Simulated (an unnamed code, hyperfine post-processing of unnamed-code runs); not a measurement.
# 7Li NMR of paramagnetic Li6VCl8

How far does V shift the 7Li and 35Cl resonances of Li6VCl8 at 330 K?

Calculated with the unnamed code; DFT, PBEsol+U, plane-wave PAW, default files (PAW set soft_2), collinear spin, scalar-relativistic.

## 1. The structure

The structure is cubic, space group Fm-3m (No. 225). The conventional cell has a = 10.294 Å, b = 10.294 Å, c = 10.294 Å, α = 90.00°, β = 90.00°, γ = 90.00°. V has 6 Cl at 2.49 Å nearest. Nearest to Cl lie 1 V at 2.49 Å and 4 Li at 2.57 Å. Nearest to Cl lie 6 Li at 2.57 Å. Nearest to Li lie 6 Cl at 2.57 Å. Farther neighbours and most contacts between anions are not listed.

The cell is an entry of the Crystallography Open Database; it need not be the form that is stable at ambient conditions. The atoms were relaxed beforehand at this level of theory at fixed cell, with all moments parallel.

## 2. Saturated spin state

With all V moments parallel, the spin density at each nucleus is that of the fully magnetised paramagnet. A Hubbard U holds the open shell closer to the ion than the plain functional does, which changes how much spin reaches the ligands.

input.yaml

```yaml
crystal:
  lattice:
    - [0.0, 5.147, 5.147]
    - [5.147, 0.0, 5.147]
    - [5.147, 5.147, 0.0]
  atoms:
    - { symbol: V, position: [0.0, 0.0, 0.0], spin: 3.0 }
    - { symbol: Cl, position: [0.7583426448, 0.7583426448, 0.2416573552] }
    - { symbol: Cl, position: [0.2416573552, 0.2416573552, 0.7583426448] }
    - { symbol: Cl, position: [0.7583426448, 0.2416573552, 0.7583426448] }
    - { symbol: Cl, position: [0.2416573552, 0.7583426448, 0.7583426448] }
    - { symbol: Cl, position: [0.2416573552, 0.7583426448, 0.2416573552] }
    - { symbol: Cl, position: [0.7583426448, 0.2416573552, 0.2416573552] }
    - { symbol: Cl, position: [0.75, 0.75, 0.75] }
    - { symbol: Cl, position: [0.25, 0.25, 0.25] }
    - { symbol: Li, position: [0.0, 0.0, 0.5] }
    - { symbol: Li, position: [0.5, 0.5, 0.0] }
    - { symbol: Li, position: [0.0, 0.5, 0.0] }
    - { symbol: Li, position: [0.0, 0.5, 0.5] }
    - { symbol: Li, position: [0.5, 0.0, 0.5] }
    - { symbol: Li, position: [0.5, 0.0, 0.0] }
magnetization:
  spin_polarized: true
kpoints:
  mp_grid: { grid: [4, 4, 4] }
scf:
  lower_state_search: "off"
  occupations: { method: fermi_dirac, width: 0.02 }
hamiltonian:
  xc: pbesol
  hubbard: [{ species: V, l: d, u_eff: 3.25 }]
output:
  efg:
    contact_densities: true
    quadrupole_moments_barn: { V: -0.052, Cl: -0.08112, Li: -0.0401 }
  forces: false
  write_density: true
  write_potential: true
  elf: true
  volumetric_format: npy
```

Launch:

```bash
dft run input.yaml --threads 4 --pin off --max-ram 8192MiB --backend cpu --events-out ev --progress --plain --runs-dir out
```

Numbers of over 12 decimals in the logs are rounded to 6 here.

The program printed:

```text
[a pick of lines, long numbers rounded; other set-up, energy and force rows are left out]
Functional definition: PBEsol
Crystal: 15 atoms, lattice volume = 272.705 Å³
Basis set: ecut = 420 eV, 5209 PW (Γ)
Symmetry: 48 space group operations
Magnetic group: BNS 225.116 (UNI 1618), of the structure as read, at distance tolerance 6.5e-5 Å
k-points: 8 of 64
Functional: x = pbesol(κ = 0.804, μ = 0.123457), c = pbesol(β = 0.046)
SCF iter   1: F=—  HF=-12626.827815 eV  |F-HF|=—  |Δ(HF+E_count)|=         —  Δρ=9.59e-2 (↑9.59e-2 ↓8.05e-2)  dr2=1.46e2  dr2_m=2.61e-1  M=3.061 μB ∫|m|=3.881 μB  β_m=0.30  ethr=3.10e-3  ⟨swp⟩=6.4  Hψ=3812  notcnv=0  defer=60
preconditioner: auto → Kerker (q_TF=auto, 2.255 Å⁻¹)  [metal: Δε(μ)=0.016 eV  Ē_g=11.035 eV  σ=0.020 eV  W_gap=0.19  n_scr=58 (ndim 8)  ℏωp=18.4 eV  f_vac=0.005  D(μ)=4.15/eV (n_scr^D=14)]
SCF iter   2: F=—  HF=-12613.721670 eV  |F-HF|=—  |Δ(HF+E_count)|=    1.31e1  Δρ=2.23e-2 (↑2.23e-2 ↓1.26e-2)  dr2=4.07e0  dr2_m=2.04e-1  M=3.000 μB ∫|m|=3.535 μB  β_m=0.30  ethr=3.10e-3  ⟨swp⟩=4.0  Hψ=2265  notcnv=0  defer=101
preconditioner: auto → Resta (q_TF=auto, 2.255 Å⁻¹)  ε∞=3.4  [insulator: Δε(μ)=1.300 eV  Ē_g=11.857 eV  σ=0.020 eV  W_gap=1.00  n_scr=58 (ndim 8)  ℏωp=18.4 eV  f_vac=0.002  D(μ)=0.00/eV (n_scr^D=0)  ε∞_Penn≈3.4]
SCF iter   3: F=—  HF=-12613.476123 eV  |F-HF|=—  |Δ(HF+E_count)|=   2.46e-1  Δρ=1.62e-2 (↑1.62e-2 ↓8.54e-3)  dr2=1.53e0  dr2_m=1.10e-1  M=3.000 μB ∫|m|=3.445 μB  β_m=0.60  ethr=3.10e-3  ⟨swp⟩=2.2  Hψ=1318  notcnv=0  defer=151
SCF iter   4: F=—  HF=-12613.942203 eV  |F-HF|=—  |Δ(HF+E_count)|=   4.66e-1  Δρ=3.36e-3 (↑3.36e-3 ↓1.85e-3)  dr2=6.70e-2  dr2_m=4.43e-3  M=3.000 μB ∫|m|=3.318 μB  β_m=0.66  ethr=1.76e-3  ⟨swp⟩=2.9  Hψ=1630  notcnv=0  defer=170
SCF iter   5: F=—  HF=-12613.971532 eV  |F-HF|=—  |Δ(HF+E_count)|=   2.93e-2  Δρ=2.77e-3 (↑2.77e-3 ↓9.22e-4)  dr2=4.16e-2  dr2_m=2.96e-3  M=3.000 μB ∫|m|=3.268 μB  β_m=0.63  ethr=7.71e-5  ⟨swp⟩=3.5  Hψ=1827  notcnv=0  defer=170
SCF iter   6: F=—  HF=-12613.970087 eV  |F-HF|=—  |Δ(HF+E_count)|=   1.45e-3  Δρ=4.59e-4 (↑4.59e-4 ↓3.22e-4)  dr2=2.74e-3  dr2_m=9.64e-5  M=3.000 μB ∫|m|=3.260 μB  β_m=0.81  ethr=4.79e-5  ⟨swp⟩=3.3  Hψ=1599  notcnv=0  defer=167
SCF iter   7: F=—  HF=-12613.972014 eV  |F-HF|=—  |Δ(HF+E_count)|=   1.93e-3  Δρ=3.00e-4 (↑3.00e-4 ↓1.39e-4)  dr2=7.60e-4  dr2_m=2.66e-5  M=3.000 μB ∫|m|=3.253 μB  β_m=0.91  ethr=3.14e-6  ⟨swp⟩=2.5  Hψ=1602  notcnv=0  defer=167
SCF iter   8: F=—  HF=-12613.972137 eV  |F-HF|=—  |Δ(HF+E_count)|=   1.24e-4  Δρ=5.36e-5 (↑5.36e-5 ↓3.67e-5)  dr2=4.98e-5  dr2_m=6.55e-7  M=3.000 μB ∫|m|=3.252 μB  β_m=0.92  ethr=8.73e-7  ⟨swp⟩=2.1  Hψ=1258  notcnv=0  defer=167
SCF iter   9: F=—  HF=-12613.972018 eV  |F-HF|=—  |Δ(HF+E_count)|=   1.19e-4  Δρ=2.21e-5 (↑2.21e-5 ↓1.49e-5)  dr2=3.88e-6  dr2_m=1.47e-7  M=3.000 μB ∫|m|=3.251 μB  β_m=0.96  ethr=5.72e-8  ⟨swp⟩=2.0  Hψ=1474  notcnv=0  defer=167
SCF iter  10: F=—  HF=-12613.972022 eV  |F-HF|=—  |Δ(HF+E_count)|=   3.62e-6  Δρ=4.84e-6 (↑4.84e-6 ↓2.87e-6)  dr2=1.82e-7  dr2_m=7.74e-9  M=3.000 μB ∫|m|=3.252 μB  β_m=0.98  ethr=4.46e-9  ⟨swp⟩=2.0  Hψ=1420  notcnv=0  defer=167
SCF iter  11: F=-12613.972022 eV  HF=-12613.972022 eV  |F-HF|=2.18e-9  |Δ(HF+E_count)|=   2.82e-7  Δρ=1.30e-6 (↑1.30e-6 ↓9.63e-7)  dr2=1.97e-8  dr2_m=1.37e-10  M=3.000 μB ∫|m|=3.252 μB  ethr=1.15e-10  ⟨swp⟩=23.7  Hψ=5366  notcnv=0
SCF 1 converged in 11 iterations: F = -12613.972022 eV  dr2 = 1.97e-8
SCF converged after 11 iterations
Magnetization: 3.0000 μB (45.0000 up, 42.0000 down)
Absolute magnetization: 3.2472 μB (∫|ρ↑−ρ↓|, with the PAW one-centre terms)
Per-site moments (μB) at R_I (Å): [(2.476074, 1.026144), (-0.00285931, 1.026144), (-0.00285931, 1.026144), (-0.00285931, 1.026144), (-0.00285931, 1.026144), (-0.00285931, 1.026144), (-0.00285931, 1.026144), (0.000400818, 1.061569), (0.000400818, 1.061569), (0.00113055, 1.061569), (0.00113055, 1.061569), (0.00113055, 1.061569), (0.00113055, 1.061569), (0.00113055, 1.061569), (0.00113055, 1.061569)]
Free energy (F): -12613.972022 eV
Fermi energy:    5.290530 eV
--- PAW observables at the nuclei: V_zz in 10²¹ V/m², potentials from the cell's mean, atoms counted from 1 ---
  atom   1  V  V_zz =    +0.000000   η = 0.0000   by run symmetry: forbidden   C_q = -0.0000 MHz
            electrostatic potential = -2685.695067 V   contact ρ = 65826.382297 e/Å³   contact ρ_s (e/Å³): all electrons -2.205510, valence +2.155889
  atom   2  Cl V_zz =    +1.994220   η = 0.0000   by run symmetry: allowed   C_q = -3.9116 MHz
            electrostatic potential = -1773.104915 V   contact ρ = 24016.245686 e/Å³   contact ρ_s (e/Å³): all electrons -0.071838, valence -0.073040
  atom   3  Cl V_zz =    +1.994220   η = 0.0000   by run symmetry: allowed   C_q = -3.9116 MHz
            electrostatic potential = -1773.104915 V   contact ρ = 24016.245686 e/Å³   contact ρ_s (e/Å³): all electrons -0.071838, valence -0.073040
  atom   4  Cl V_zz =    +1.994220   η = 0.0000   by run symmetry: allowed   C_q = -3.9116 MHz
            electrostatic potential = -1773.104915 V   contact ρ = 24016.245686 e/Å³   contact ρ_s (e/Å³): all electrons -0.071838, valence -0.073040
  atom   5  Cl V_zz =    +1.994220   η = 0.0000   by run symmetry: allowed   C_q = -3.9116 MHz
            electrostatic potential = -1773.104915 V   contact ρ = 24016.245686 e/Å³   contact ρ_s (e/Å³): all electrons -0.071838, valence -0.073040
  atom   6  Cl V_zz =    +1.994220   η = 0.0000   by run symmetry: allowed   C_q = -3.9116 MHz
            electrostatic potential = -1773.104915 V   contact ρ = 24016.245686 e/Å³   contact ρ_s (e/Å³): all electrons -0.071838, valence -0.073040
  atom   7  Cl V_zz =    +1.994220   η = 0.0000   by run symmetry: allowed   C_q = -3.9116 MHz
            electrostatic potential = -1773.104915 V   contact ρ = 24016.245686 e/Å³   contact ρ_s (e/Å³): all electrons -0.071838, valence -0.073040
  atom   8  Cl V_zz =    -0.000000   η = 0.0000   by run symmetry: forbidden   C_q = +0.0000 MHz
            electrostatic potential = -1773.170413 V   contact ρ = 24015.909068 e/Å³   contact ρ_s (e/Å³): all electrons +0.016281, valence +0.016259
  atom   9  Cl V_zz =    -0.000000   η = 0.0000   by run symmetry: forbidden   C_q = +0.0000 MHz
            electrostatic potential = -1773.170413 V   contact ρ = 24015.909068 e/Å³   contact ρ_s (e/Å³): all electrons +0.016281, valence +0.016259
  atom  10  Li V_zz =    -0.002372   η = 0.0615   by run symmetry: allowed   C_q = +0.0023 MHz
            electrostatic potential = -165.086918 V   contact ρ = 92.806282 e/Å³   contact ρ_s (e/Å³): all electrons +0.008169, valence +0.007986
  atom  11  Li V_zz =    -0.002372   η = 0.0615   by run symmetry: allowed   C_q = +0.0023 MHz
            electrostatic potential = -165.086918 V   contact ρ = 92.806282 e/Å³   contact ρ_s (e/Å³): all electrons +0.008169, valence +0.007986
  atom  12  Li V_zz =    -0.002372   η = 0.0615   by run symmetry: allowed   C_q = +0.0023 MHz
            electrostatic potential = -165.086918 V   contact ρ = 92.806282 e/Å³   contact ρ_s (e/Å³): all electrons +0.008169, valence +0.007986
  atom  13  Li V_zz =    -0.002372   η = 0.0615   by run symmetry: allowed   C_q = +0.0023 MHz
            electrostatic potential = -165.086918 V   contact ρ = 92.806282 e/Å³   contact ρ_s (e/Å³): all electrons +0.008169, valence +0.007986
  atom  14  Li V_zz =    -0.002372   η = 0.0615   by run symmetry: allowed   C_q = +0.0023 MHz
            electrostatic potential = -165.086918 V   contact ρ = 92.806282 e/Å³   contact ρ_s (e/Å³): all electrons +0.008169, valence +0.007986
  atom  15  Li V_zz =    -0.002372   η = 0.0615   by run symmetry: allowed   C_q = +0.0023 MHz
            electrostatic potential = -165.086918 V   contact ρ = 92.806282 e/Å³   contact ρ_s (e/Å³): all electrons +0.008169, valence +0.007986
--- Band table (eV; the first three rows and the last of 16) ---
  k-point 0 ↑: bands = ["-59.6846", "-40.9168", "-40.9151", "-40.9151", "-40.9151", "-40.9140", "-40.9140", "-33.6885", "-33.6885", "-33.6885", "-11.5259", "-10.9008", "-10.9008", "-10.9008", "-10.8454", "-10.7010", "-10.7010", "-10.6399", "-1.1996", "-1.1304", "-1.1304", "-1.1304", "-0.9360", "-0.9360", "-0.9360", "0.7871", "0.7871", "0.7871", "0.8970", "0.8970", "0.8970", "0.9465", "0.9465", "1.4164", "1.4164", "1.4164", "1.6568", "1.6568", "1.6568", "1.9160", "1.9160", "1.9160", "3.3045", "3.3045", "3.3045", "7.5592", "7.5592", "7.9984", "8.4572", "8.7294", "8.7294", "8.7294", "9.4947", "9.6290", "9.6290", "10.5420", "10.5420", "10.5420", "11.2531", "11.2531"]
  k-point 1 ↑: bands = ["-59.6846", "-40.9166", "-40.9153", "-40.9149", "-40.9149", "-40.9141", "-40.9141", "-33.6885", "-33.6885", "-33.6885", "-11.4527", "-10.9887", "-10.8752", "-10.8752", "-10.8248", "-10.7296", "-10.7296", "-10.6684", "-1.0578", "-1.0147", "-1.0147", "-0.8523", "-0.7699", "-0.7699", "-0.7287", "0.5734", "0.5734", "0.6874", "0.8219", "0.8219", "0.8897", "0.9464", "0.9464", "1.0438", "1.3087", "1.3087", "1.4351", "1.5192", "1.5645", "1.5645", "1.8761", "1.8761", "3.3028", "3.3453", "3.3453", "7.4782", "7.4782", "8.5104", "8.7863", "9.2352", "9.3188", "9.3188", "9.8618", "9.8618", "9.8722", "10.8905", "10.8961", "10.8961", "11.1924", "11.1924"]
  k-point 2 ↑: bands = ["-59.6847", "-40.9159", "-40.9159", "-40.9145", "-40.9145", "-40.9145", "-40.9145", "-33.6885", "-33.6885", "-33.6885", "-11.3253", "-11.1362", "-10.8292", "-10.8292", "-10.7786", "-10.7786", "-10.7712", "-10.7243", "-0.8909", "-0.8548", "-0.8548", "-0.5686", "-0.5686", "-0.5009", "-0.2853", "0.4178", "0.4346", "0.4346", "0.5277", "0.5277", "0.5682", "0.8247", "0.9700", "0.9700", "1.0823", "1.1666", "1.1666", "1.2922", "1.5873", "1.5873", "1.8131", "1.8131", "3.3033", "3.3817", "3.3817", "7.4193", "7.4193", "9.0309", "9.0499", "9.9924", "9.9924", "10.0582", "10.0582", "10.1542", "10.4085", "11.2981", "11.4537", "11.4537", "11.4873", "11.4873"]
  k-point 7 ↓: bands = ["-57.1137", "-40.9145", "-40.9145", "-40.9139", "-40.9139", "-40.9132", "-40.9132", "-31.1412", "-31.1412", "-31.1412", "-11.2083", "-11.0126", "-11.0126", "-10.9706", "-10.7689", "-10.7502", "-10.7058", "-10.7058", "-0.4092", "-0.3326", "-0.3326", "-0.2492", "-0.2106", "0.0306", "0.0306", "0.0380", "0.0976", "0.1240", "0.1619", "0.1619", "0.9472", "0.9584", "1.0266", "1.1056", "1.1056", "1.1792", "1.2417", "1.2417", "1.3640", "1.6086", "1.6086", "1.6217", "8.5550", "8.6466", "8.6466", "8.8255", "8.8812", "10.1936", "10.2196", "10.2196", "10.3816", "10.7958", "10.7958", "10.8091", "10.8251", "11.2173", "11.3990", "11.5601", "11.5601", "11.6097"]
Occupation matrices written to <dir>
```

Elapsed: 8.2 s, on 4 threads of Arm Neoverse V1, shared host; peak memory 0.91 GiB; 29 s of CPU time.

The cell holds 3.00 μB on 1 V, so S = 1.50. The contact field is B = (2μ₀/3) μB ρ_s, 7.769 T for 1 e/Å³, and A_iso = γB/(2πS) sums over all ions. The valence part leaves out the polarisation of the shells that the files keep in the core (H has none; for Li and Na most or all inner electrons count as valence):

```tsv
site	atom	atoms in cell	links to V	field (T)	valence part (T)	A_iso (MHz)
Li	10	6	2 V through links of 92° (4)	0.0635	0.0620	0.700
Cl(1)	2	6	bonded to 1 V at 2.49 Å	-0.558	-0.567	-1.55
Cl(2)	8	2	no V within 3.2 Å	0.126	0.126	0.352
```

Spin density in the ac plane at fractional y = 0.000, with atoms of V and Li within 0.2 Å of it.

Ten even steps from '0' (0.0 e/Å³) to '9' (2.9 e/Å³), each cell a mean:
```
85200000000000000014
33100000000000000001
01000000000000000000
00000000000000000000
00000000000000000000
00000000000000000000
00000000000000000000
00000000000000000000
00000000000000000000
00000000000000000000
00000000000000000000
00000000000000000000
00000000000000000000
00000000000000000000
00000000000000000000
00000000000000000000
00000000000000000000
10000000000000000012
41000000000000000135
94100000000000000038
```
Columns run along a (7.3 Å), rows up along c (7.3 Å). Atoms in or near the plane, at fractional coordinates: V at (0.00, 0.00), Li at (0.00, 0.50), Li at (0.50, 0.50), Li at (0.50, 0.00).

No flip was run. Θ = 0 is used.

## 3. Cost against result

Spin transfer to the ligands hangs on how far the functional delocalises the open shell, so other levels show how much the fields depend on it.

Contact fields (T) with all moments parallel; times on 4 threads of Arm Neoverse V1, shared host.

```tsv
level	moment (μB)	time	Li	Cl(1)	Cl(2)
PBEsol +U V 3.25 eV	3.00	8.2 s	0.0635	-0.558	0.126
LDA +U V 3.25 eV	3.00	9.6 s	0.0671	-0.772	0.118
PBEsol +U V 4 eV	3.00	8.7 s	0.0599	-0.562	0.120
```

## 4. From fields to shifts

The shift is δ = B · g μB (S + 1) / (3 k_B (T − Θ)) with g = 2; at 330 K and Θ = 0 K one tesla gives 3392 ppm. The anisotropy is a sum over point dipoles on the V ions, scaled alike; on atoms bound to V, spin in their own p shell adds an anisotropy that this leaves out.

```tsv
site	nucleus	δ_iso (ppm)	reduced anisotropy (ppm)	asymmetry
Li	7Li	215	650	0.08
Cl(1)	35Cl	-1890	1160	0.00
Cl(2)	35Cl	429	0.0	0.00
```

The reduced anisotropy is δ_zz − δ_iso, with zz the principal value farthest from δ_iso. The Weiss constant adds its own doubt: exchange couplings from semilocal functionals with a U can miss even their sign, and a Θ lower by 100 K would lower every shift by 23 %.

## 5. Summary of results

```
spin of V                            : 1.50
7Li contact shift at 330 K, Θ = 0 K  : 215 ppm
35Cl contact shift at 330 K, Θ = 0 K : -1890, 429 ppm
```

At 330 K the V moments shift 7Li on Li by 215 ppm, 35Cl on Cl(1) by -1890 ppm and 35Cl on Cl(2) by 429 ppm, scaled with a pure Curie law. No Weiss constant was computed, so the shifts are given for a pure Curie law; each 30 K of Θ would move them by about 9 %. Over the levels shown that keep the moment, the field at Li runs from 0.0599 T (PBEsol +U V 4 eV) to 0.0671 T (LDA +U V 3.25 eV). 2 further runs of this session (trial settings, or flips that did not finish) are not shown. All this holds only well above the ordering temperature and the strongest exchange, neither of which is computed. The orbital (chemical) shift and the pseudocontact shift from g anisotropy are not included. For anions bound to the magnetic ion the point-dipole anisotropy lacks the spin in their own p orbitals, and their lines are broad and relax fast. The dipole sum is for a spherical crystallite; bulk susceptibility, which broadens real lines, and quadrupolar couplings are left out.

[Logs are printed without paths, hosts, clocks, repeated set-up lines and the standing remarks that a program may print on its own settings, such as how far it seeks lower states.]

[Hosts, paths, dates, database ids (printed as entryN), source tags and the programs' standing remarks are cut or masked in the printed files.]
